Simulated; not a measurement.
# Te_S in ZnS (F-43m), charge 0

Wanted: the geometry of Te_S at charge 0 in ZnS (F-43m), and the states that it brings. We take a cell of 54 host atoms with 1 S taken out and 1 Te put in.

Program: an electronic-structure code. Level of theory: plane-wave PAW DFT, r2SCAN; relaxation and single points of a defect supercell. Results are calculated unless marked as measured.

## Step 1: Set-up

The cell holds 54 atoms: 27 Zn, 26 S and 1 Te. Cell: a = 11.435 Å, b = 11.435 Å, c = 11.435 Å, α = 60.0°, β = 60.0°, γ = 60.0°. It derives from ZnS (space group F-43m). Nearest the centre at fractional (0.250, 0.583, 0.583): Te10 at 0.00 Å, Zn35 at 2.33 Å, Zn17 at 2.33 Å, Zn29 at 2.33 Å, Zn33 at 2.33 Å, S16 at 3.81 Å, S12 at 3.81 Å, S52 at 3.81 Å.

The host's dielectric constants go in as inputs: 6.09 for the electrons alone, 9.21 with the ions, computed on the host (DFPT, PBEsol, on the r2SCAN cell), and a cell off the functional's own equilibrium shifts the ionic part.

The cell's shortest repeat is 11.4 Å.

## Step 2: Relaxation, r2SCAN

Random displacements of about 0.05 Å break the site symmetry at the start, so that the relaxation can reach a distorted minimum if there is one. Forces are taken at one point at (¼, ¼, ¼).

Input file q0.relax/input.yaml:

```yaml
crystal:
  lattice:
    - [0.0, 8.08548368, 8.08548368]
    - [8.08548368, 0.0, 8.08548368]
    - [8.08548368, 8.08548368, 0.0]
  atoms:
    - { symbol: Zn, position: [0.0, 0.0, 0.0] }
    - { symbol: S, position: [0.25, 0.25, 0.25] }
    - { symbol: Zn, position: [0.0, 0.0, 0.33333333] }
    - { symbol: S, position: [0.25, 0.25, 0.58333333] }
    - { symbol: Zn, position: [0.0, 0.0, 0.66666667] }
    - { symbol: S, position: [0.25, 0.25, 0.91666667] }
    - { symbol: Zn, position: [0.0, 0.33333333, 0.0] }
    - { symbol: S, position: [0.25, 0.58333333, 0.25] }
    - { symbol: Zn, position: [0.0, 0.33333333, 0.33333333] }
    - { symbol: Te, position: [0.25, 0.58333333, 0.58333333] }
    - { symbol: Zn, position: [0.0, 0.33333333, 0.66666667] }
    - { symbol: S, position: [0.25, 0.58333333, 0.91666667] }
    - { symbol: Zn, position: [0.0, 0.66666667, 0.0] }
    - { symbol: S, position: [0.25, 0.91666667, 0.25] }
    - { symbol: Zn, position: [0.0, 0.66666667, 0.33333333] }
    - { symbol: S, position: [0.25, 0.91666667, 0.58333333] }
    - { symbol: Zn, position: [0.0, 0.66666667, 0.66666667] }
    - { symbol: S, position: [0.25, 0.91666667, 0.91666667] }
    - { symbol: Zn, position: [0.33333333, 0.0, 0.0] }
    - { symbol: S, position: [0.58333333, 0.25, 0.25] }
    - { symbol: Zn, position: [0.33333333, 0.0, 0.33333333] }
    - { symbol: S, position: [0.58333333, 0.25, 0.58333333] }
    - { symbol: Zn, position: [0.33333333, 0.0, 0.66666667] }
    - { symbol: S, position: [0.58333333, 0.25, 0.91666667] }
    - { symbol: Zn, position: [0.33333333, 0.33333333, 0.0] }
    - { symbol: S, position: [0.58333333, 0.58333333, 0.25] }
    - { symbol: Zn, position: [0.33333333, 0.33333333, 0.33333333] }
    - { symbol: S, position: [0.58333333, 0.58333333, 0.58333333] }
    - { symbol: Zn, position: [0.33333333, 0.33333333, 0.66666667] }
    - { symbol: S, position: [0.58333333, 0.58333333, 0.91666667] }
    - { symbol: Zn, position: [0.33333333, 0.66666667, 0.0] }
    - { symbol: S, position: [0.58333333, 0.91666667, 0.25] }
    - { symbol: Zn, position: [0.33333333, 0.66666667, 0.33333333] }
    - { symbol: S, position: [0.58333333, 0.91666667, 0.58333333] }
    - { symbol: Zn, position: [0.33333333, 0.66666667, 0.66666667] }
    - { symbol: S, position: [0.58333333, 0.91666667, 0.91666667] }
    - { symbol: Zn, position: [0.66666667, 0.0, 0.0] }
    - { symbol: S, position: [0.91666667, 0.25, 0.25] }
    - { symbol: Zn, position: [0.66666667, 0.0, 0.33333333] }
    - { symbol: S, position: [0.91666667, 0.25, 0.58333333] }
    - { symbol: Zn, position: [0.66666667, 0.0, 0.66666667] }
    - { symbol: S, position: [0.91666667, 0.25, 0.91666667] }
    - { symbol: Zn, position: [0.66666667, 0.33333333, 0.0] }
    - { symbol: S, position: [0.91666667, 0.58333333, 0.25] }
    - { symbol: Zn, position: [0.66666667, 0.33333333, 0.33333333] }
    - { symbol: S, position: [0.91666667, 0.58333333, 0.58333333] }
    - { symbol: Zn, position: [0.66666667, 0.33333333, 0.66666667] }
    - { symbol: S, position: [0.91666667, 0.58333333, 0.91666667] }
    - { symbol: Zn, position: [0.66666667, 0.66666667, 0.0] }
    - { symbol: S, position: [0.91666667, 0.91666667, 0.25] }
    - { symbol: Zn, position: [0.66666667, 0.66666667, 0.33333333] }
    - { symbol: S, position: [0.91666667, 0.91666667, 0.58333333] }
    - { symbol: Zn, position: [0.66666667, 0.66666667, 0.66666667] }
    - { symbol: S, position: [0.91666667, 0.91666667, 0.91666667] }
  host:
    repeats: [3, 3, 3]
    atoms:
      - { symbol: Zn, position: [0.0, 0.0, 0.0] }
      - { symbol: S, position: [0.75, 0.75, 0.75] }
basis:
  ecutwfc: 500
  xc_grid: 2
hamiltonian:
  xc: r2scan
  pseudopotentials: { kind: paw, paw: { folder: soft_1 } }
kpoints:
  mp_grid: { grid: [1, 1, 1], shift: [0.25, 0.25, 0.25] }
scf:
  occupations: { method: fixed }
  max_iter: 60
output:
  forces: true
  charged_corrections:
    epsilon: 6.09
    static_epsilon: 9.21
    defect_position: [0.25, 0.583333, 0.583333]
relax:
  f_tol: 0.02
  max_steps: 80
  random_displacement: { amplitude: 0.05, seed: 2909 }
checkpoint:
  write: "../q0.relax.run"
  compress: false
  write_wavefunctions: true
  write_every: 100000
```

Launch:

```bash
dft run input.yaml --threads 8 --pin off --max-ram 15073MiB --backend cpu --events-out ev --progress --plain --runs-dir out
```

Numbers of over 12 decimals in the logs are rounded to 6 here.

The log of the run:

```text
[... repeated set-up lines and file paths are left out, and long positions are rounded to six places ...]
Engine: dft, aarch64-unknown-linux-gnu
Pseudopotentials: kind: paw
Pseudopotential: Zn, paw, valence charge 12, recommended cutoff 500 eV (meta_gga), soft_1/Zn.paw
Pseudopotential: S, paw, valence charge 6, recommended cutoff 500 eV (meta_gga), soft_1/S.paw
Pseudopotential: Te, paw, valence charge 16, recommended cutoff 500 eV (meta_gga), soft_1/Te.paw
Functional definition: r2SCAN
  parameter k0 = 0.174
  parameter k1 = 0.065
  parameter a1 = 4.9479
  exchange = r2scan_x(k0 = k0, k1 = k1, a1 = a1)
  correlation = r2scan_c
Crystal: 54 atoms, lattice volume = 1057.178 Å³
Basis set: ecut = 500 eV, 26813 PW (Γ), exchange–correlation on 180×180×180 points (8 copies of the dense FFT grid, shifted against one another)
Bands: 302, of which v1, the nominal top of the filled ones, is band 248 counted from 1 (247 counted from 0)
Symmetry: 1 space group operations
k-points: 1
Non-local potential: Zn, projectors of the file, l = 0: 2, l = 1: 2, l = 2: 3, l = 3: 1
Non-local potential: S, projectors of the file, l = 0: 2, l = 1: 2, l = 2: 1
Non-local potential: Te, projectors of the file, l = 0: 2, l = 1: 2, l = 2: 2, l = 3: 1
PAW form: soft (Blöchl's): semilocal exchange-correlation on the pseudo side does not see the compensation charge
PAW frozen core: Zn, regenerated for the run's functional (the file was generated under x = pbe(κ = 0.804, μ = 0.219515), c = pbe(β = 0.066725))
PAW frozen core: S, regenerated for the run's functional (the file was generated under x = pbe(κ = 0.804, μ = 0.219515), c = pbe(β = 0.066725))
PAW frozen core: Te, regenerated for the run's functional (the file was generated under x = pbe(κ = 0.804, μ = 0.219515), c = pbe(β = 0.066725))
PAW one-centre angular grid: Zn, 590 points (default); XC on 160 Gauss nodes
PAW one-centre angular grid: S, 302 points (default); XC on 160 Gauss nodes
PAW one-centre angular grid: Te, 590 points (default); XC on 160 Gauss nodes
Initial density: superposition of atomic densities (chi_scale 0.1, normalization cell, long waves kept (reshape's long-wave potential 0.12 eV rms))
Initial wavefunctions: pseudopotential atomic-orbital guess
Functional: x = r2scan, c = r2scan; τ floored in thin density (d = 2e-4 eV/Å³)
SCF iter   1: F=—  HF=-120388.153451 eV  |F-HF|=—  |Δ(HF+E_count)|=         —  Δρ=5.27e-2  dr2=1.66e1  dr2_τ=4.34e-1  ethr=3.10e-3  ⟨swp⟩=6.0  Hψ=1107  notcnv=0  defer=49
preconditioner: auto → Resta (q_TF=auto, 2.405 Å⁻¹)  ε∞=5.4  [insulator: Δε(μ)=3.285 eV  Ē_g=11.975 eV  n_scr=258 (ndim 8)  ℏωp=25.2 eV  f_vac=0.000  ε∞_Penn≈5.4]
SCF iter   2: F=—  HF=-120386.665826 eV  |F-HF|=—  |Δ(HF+E_count)|=    1.49e0  Δρ=1.89e-2  dr2=3.28e0  dr2_τ=4.07e-2  ethr=3.10e-3  ⟨swp⟩=2.0  Hψ=552  notcnv=0  defer=51
SCF iter   3: F=—  HF=-120386.843497 eV  |F-HF|=—  |Δ(HF+E_count)|=   1.78e-1  Δρ=1.32e-2  dr2=1.26e0  dr2_τ=1.33e-2  ethr=6.61e-4  ⟨swp⟩=4.0  Hψ=483  notcnv=0  defer=51
SCF iter   4: F=—  HF=-120386.735563 eV  |F-HF|=—  |Δ(HF+E_count)|=   1.08e-1  Δρ=3.73e-3  dr2=9.50e-2  dr2_τ=1.11e-3  ethr=2.54e-4  ⟨swp⟩=3.0  Hψ=554  notcnv=0  defer=52
SCF iter   5: F=—  HF=-120386.756408 eV  |F-HF|=—  |Δ(HF+E_count)|=   2.08e-2  Δρ=1.13e-3  dr2=7.41e-3  dr2_τ=3.77e-4  ethr=1.92e-5  ⟨swp⟩=4.0  Hψ=474  notcnv=0  defer=52
SCF iter   6: F=—  HF=-120386.756864 eV  |F-HF|=—  |Δ(HF+E_count)|=   4.55e-4  Δρ=5.58e-4  dr2=1.91e-3  dr2_τ=2.86e-5  ethr=1.49e-6  ⟨swp⟩=2.0  Hψ=521  notcnv=0  defer=52
SCF iter   7: F=—  HF=-120386.756850 eV  |F-HF|=—  |Δ(HF+E_count)|=   1.32e-5  Δρ=2.05e-4  dr2=3.90e-4  dr2_τ=4.88e-6  ethr=3.84e-7  ⟨swp⟩=2.0  Hψ=471  notcnv=0  defer=52
SCF iter   8: F=—  HF=-120386.756985 eV  |F-HF|=—  |Δ(HF+E_count)|=   1.35e-4  Δρ=5.95e-5  dr2=1.76e-5  dr2_τ=2.84e-7  ethr=7.85e-8  ⟨swp⟩=2.0  Hψ=469  notcnv=0  defer=52
SCF iter   9: F=-120386.756994 eV  HF=-120386.757001 eV  |F-HF|=7.52e-6  |Δ(HF+E_count)|=   1.63e-5  Δρ=3.35e-5  dr2=5.90e-6  dr2_τ=6.60e-8  ethr=2.02e-9  ⟨swp⟩=5.0  Hψ=1261  notcnv=0
SCF 1 converged in 9 iterations: F = -120386.756994 eV  dr2 = 5.90e-6
  greatest PAW one-centre occupation: 0.997 electrons in one spin orbital (limit 2), on the Te atom at site 9 (counted from 0), in its partial waves of l = 2
relax step   1: F+E_penalty+E_count = -120386.75699385 eV  Δ(F+E_penalty+E_count) = +0.000e0 eV  max|allowed force component| = 1.747e0 eV/Å  Δτ_max = 0.0000 Å  (9 SCF iters, dr2 threshold 1.00e-5 eV, accepted)
[... the SCF cycles and remarks between the steps are left out from here to the last step ...]
relax step   2: F+E_penalty+E_count = -120387.94454497 eV  Δ(F+E_penalty+E_count) = -1.188e0 eV  max|allowed force component| = 3.898e-1 eV/Å  Δτ_max = 0.1748 Å  (6 SCF iters, dr2 threshold 1.00e-4 eV, accepted)
relax step   3: F+E_penalty+E_count = -120388.08653359 eV  Δ(F+E_penalty+E_count) = -1.420e-1 eV  max|allowed force component| = 7.558e-2 eV/Å  Δτ_max = 0.0657 Å  (6 SCF iters, dr2 threshold 9.49e-6 eV, accepted)
relax step   4: F+E_penalty+E_count = -120388.07576161 eV  Δ(F+E_penalty+E_count) = +1.077e-2 eV  max|allowed force component| = 8.329e-2 eV/Å  Δτ_max = 0.0171 Å  (7 SCF iters, rejected (line search))
SCF iter   1: F=—  HF=-120388.070802 eV  |F-HF|=—  |Δ(HF+E_count)|=         —  Δρ=1.01e-3  dr2=6.44e-3  dr2_τ=2.40e-2  ethr=1.31e-5  ⟨swp⟩=6.0  Hψ=756  notcnv=0  defer=52
SCF iter   2: F=—  HF=-120388.089347 eV  |F-HF|=—  |Δ(HF+E_count)|=   1.85e-2  Δρ=5.03e-4  dr2=1.30e-3  dr2_τ=3.80e-5  ethr=1.30e-6  ⟨swp⟩=4.0  Hψ=579  notcnv=0  defer=52
SCF iter   3: F=—  HF=-120388.089470 eV  |F-HF|=—  |Δ(HF+E_count)|=   1.24e-4  Δρ=1.44e-4  dr2=1.35e-4  dr2_τ=4.97e-6  ethr=2.62e-7  ⟨swp⟩=3.0  Hψ=571  notcnv=0  defer=52
SCF iter   4: F=—  HF=-120388.089536 eV  |F-HF|=—  |Δ(HF+E_count)|=   6.62e-5  Δρ=5.79e-5  dr2=2.08e-5  dr2_τ=2.53e-7  ethr=2.72e-8  ⟨swp⟩=2.0  Hψ=471  notcnv=0  defer=52
SCF iter   5: F=—  HF=-120388.090181 eV  |F-HF|=—  |Δ(HF+E_count)|=   6.45e-4  Δρ=2.09e-5  dr2=3.79e-6  dr2_τ=6.09e-8  ethr=4.19e-9  ⟨swp⟩=2.0  Hψ=471  notcnv=0  defer=50
SCF iter   6: F=—  HF=-120388.090184 eV  |F-HF|=—  |Δ(HF+E_count)|=   2.40e-6  Δρ=4.10e-6  dr2=1.39e-7  dr2_τ=3.50e-9  ethr=7.64e-10  ⟨swp⟩=2.0  Hψ=497  notcnv=0  defer=50
SCF iter   7: F=-120388.090184 eV  HF=-120388.090184 eV  |F-HF|=1.66e-8  |Δ(HF+E_count)|=   1.08e-7  Δρ=1.67e-6  dr2=1.77e-8  dr2_τ=2.81e-10  ethr=2.02e-11  ⟨swp⟩=4.0  Hψ=1045  notcnv=0
SCF 5 converged in 7 iterations: F = -120388.090184 eV  dr2 = 1.77e-8
relax step   5: F+E_penalty+E_count = -120388.09018399 eV  Δ(F+E_penalty+E_count) = -3.650e-3 eV  max|allowed force component| = 1.144e-2 eV/Å  Δτ_max = 0.0085 Å  (7 SCF iters, accepted)
NSCF: frozen V_eff on 1 k-points
the band table was solved once a step of the walk had ended and its energy, with any forces and stress, was formed, with the checks that follow a solve (1321 applications of the Hamiltonian). They found nothing against the state; [...]
iter 1 solved again at ethr=3.56e-12 eV; its pass at ethr=3.10e-3 eV (dr2=1.76e-8 eV) is discarded
SCF iter   1: F=—  HF=-120388.090184 eV  |F-HF|=—  |Δ(HF+E_count)|=         —  Δρ=1.67e-6  dr2=1.77e-8  dr2_τ=2.81e-10  ethr=3.56e-12  ⟨swp⟩=2.0  Hψ=1083  notcnv=0
SCF iter   2: F=-120388.090184 eV  HF=-120388.090184 eV  |F-HF|=5.82e-11  |Δ(HF+E_count)|=   2.56e-9  Δρ=7.49e-7  dr2=4.32e-9  dr2_τ=1.06e-10  ethr=3.56e-12  ⟨swp⟩=4.0  Hψ=922  notcnv=0
SCF 6 converged in 2 iterations: F = -120388.090184 eV  dr2 = 4.32e-9
NSCF: frozen V_eff on 1 k-points
the band table was solved once a step of the walk had ended and its energy, with any forces and stress, was formed, with the checks that follow a solve (925 applications of the Hamiltonian). They found nothing against the state; [...]
SCF converged after 2 iterations
Free energy (F): -120388.090184 eV
Harris-Foulkes:  -120388.090184 eV  (|F-HF|=5.82e-11)
Internal energy: -120388.090184 eV  (E = F + TS)
E sigma→0 (E₀):  -120388.090184 eV
Fermi energy:    5.981414 eV
--- Per-component energies (eV) ---
  E_band       = -236.091433
  E_kinetic    = 6887.791570
  E_local      = -62779.050001  (includes V_loc(G=0)·N_el)
  E_nonlocal   = 23275.000396
  E_hartree    = 24237.263970
  E_xc         = -4191.380243
  E_vxc        = -3819.819839  (∫ρ·V_xc dr)
  E_paw        = -72484.403014  (= ΣΔE_a)
  E_vpaw       = -12460.893041  (= ΣTr[D̂ρ^β])
  E_aug_tail   = 0.001897  (compensation charges beyond the density's cutoff)
  E_vtau       = 186.353038  (kinetic-family band-sum trace: ∫τ·v_τ [+ j·A + Jᵃ·Aᵃ] dr)
  E_ewald      = -35325.815042
  E_core_change = -7.499716  (= ΣΔE_core)
  E_smearing   = -0.000000  (= −TS)
  E_closure    = -0.000000  (closes the sum)
  Σ components = -120388.090184   (vs F -120388.090184, Δ=0.00e0)
--- Forces (eV/Å), atoms counted from 1 ---
  atom   1  Zn     0.00178358    -0.00127413     0.00391883
  atom   2  S     -0.00282660    -0.00402679    -0.00104366
  [... 7 atoms left out ...]
  atom  10  Te     0.00133769    -0.00583911     0.00067367
  [... 1 atom left out ...]
  atom  12  S      0.00008204    -0.00438708    -0.00163815
  [... 3 atoms left out ...]
  atom  16  S     -0.00589253    -0.00452857    -0.00810796
  atom  17  Zn     0.00085152    -0.00089772     0.00842112
  [... 10 atoms left out ...]
  atom  28  S      0.00103252     0.00772224    -0.00331366
  atom  29  Zn    -0.00443727    -0.00295519    -0.00300741
  [... 3 atoms left out ...]
  atom  33  Zn     0.00777879     0.00002576    -0.00149370
  [... 1 atom left out ...]
  atom  35  Zn    -0.00080384    -0.00046261     0.00077886
  [... 12 atoms left out ...]
  atom  48  S      0.00144011     0.00197230     0.00632366
  [... 3 atoms left out ...]
  atom  52  S     -0.00294808     0.00559608     0.00005199
  [... 2 atoms left out ...]
  max |Σ_I F_I| component: 9.80e-4 eV/Å
--- Band table (eV) ---
  k-point 0: bands = ["-29.9960", "-29.9832", "-29.9832", "-29.9636", [... 294 left out ...] "12.9688", "13.0882", "13.0891", "13.1065"]
--- Relaxed structure (5 steps of the walk, 4 accepted, 0 SCFs on fresh bases) ---
  F+E_penalty+E_count = -120388.09018399 eV   max|allowed force component| = 1.144e-2 eV/Å
  atoms:
    - { symbol: Zn, position: [-0.000194, 0.000270, -0.000433] }
    - { symbol: S, position: [0.249720, 0.250710, 0.250317] }
    [... 7 atoms left out ...]
    - { symbol: Te, position: [0.249463, 0.583802, 0.583066] }
    [... 1 atom left out ...]
    - { symbol: S, position: [0.249016, 0.583524, 0.920683] }
    [... 3 atoms left out ...]
    - { symbol: S, position: [0.249137, 0.921624, 0.582848] }
    - { symbol: Zn, position: [-0.022458, 0.674160, 0.673714] }
    [... 10 atoms left out ...]
    - { symbol: S, position: [0.586755, 0.583805, 0.582888] }
    - { symbol: Zn, position: [0.340160, 0.311994, 0.674103] }
    [... 3 atoms left out ...]
    - { symbol: Zn, position: [0.340285, 0.673980, 0.311107] }
    [... 1 atom left out ...]
    - { symbol: Zn, position: [0.339525, 0.674402, 0.673481] }
    [... 12 atoms left out ...]
    - { symbol: S, position: [0.913107, 0.583347, 0.921027] }
    [... 3 atoms left out ...]
    - { symbol: S, position: [0.913255, 0.921634, 0.582699] }
    [... 2 atoms left out ...]
```

The job ended after 91 s (8 threads of Arm Neoverse V1, shared host; peak memory 3 GiB).

The steps of the relaxation:

| step | energy less that of the first step (eV) | largest force component (eV/Å) |
| --- | --- | --- |
| 1 | 0.0000 | 1.7470 |
| 2 | -1.1876 | 0.3898 |
| 3 | -1.3295 | 0.0756 |
| 4 | -1.3188 | 0.0833 |
| 5 | -1.3332 | 0.0114 |

Relaxation step 4 was tried and not accepted.

The atoms that moved most (Å, from the sites as typed, ahead of the random displacement, the mean shift of all atoms taken out):

| atom | dx | dy | dz | length |
| --- | --- | --- | --- | --- |
| Zn33 | -0.125 | -0.120 | 0.114 | 0.207 |
| Zn17 | 0.114 | -0.121 | -0.122 | 0.206 |
| Zn29 | -0.116 | 0.119 | -0.118 | 0.204 |
| Zn35 | 0.114 | 0.109 | 0.112 | 0.193 |
| S6 | 0.011 | 0.037 | -0.030 | 0.049 |
| S26 | -0.030 | 0.012 | 0.034 | 0.047 |
| S22 | -0.026 | 0.036 | 0.013 | 0.046 |
| S16 | 0.032 | -0.007 | 0.032 | 0.046 |

The largest force component ends at 0.0114 eV/Å, within the tolerance of 0.02 eV/Å. The energy fell by 1.33 eV, counted from the randomly displaced start.

Neighbours of Te10 at the end:

| atom | distance (Å) |
| --- | --- |
| Zn35 | 2.531 |
| Zn29 | 2.538 |
| Zn17 | 2.539 |
| Zn33 | 2.539 |
| S4 | 3.846 |
| S8 | 3.851 |
| S46 | 3.853 |
| S52 | 3.854 |
| S14 | 3.854 |
| S48 | 3.855 |
| S22 | 3.855 |
| S28 | 3.856 |
| S26 | 3.856 |
| S12 | 3.856 |
| S6 | 3.859 |
| S16 | 3.860 |

(Continued in part 2 of 2.)

[Logs are printed without paths, hosts, clocks, repeated set-up lines and the standing remarks that a program may print on its own settings, such as how far it seeks lower states.]

[Hosts, paths, dates, database ids (printed as entryN), source tags and the programs' standing remarks are cut or masked in the printed files.]

[A defect's name tells the site on which it was built; relaxed atoms can leave that site.]

[For some hosts the program warned that the k-mesh of the response run may be too coarse for force constants and the static dielectric constant; such warnings are not shown here.]
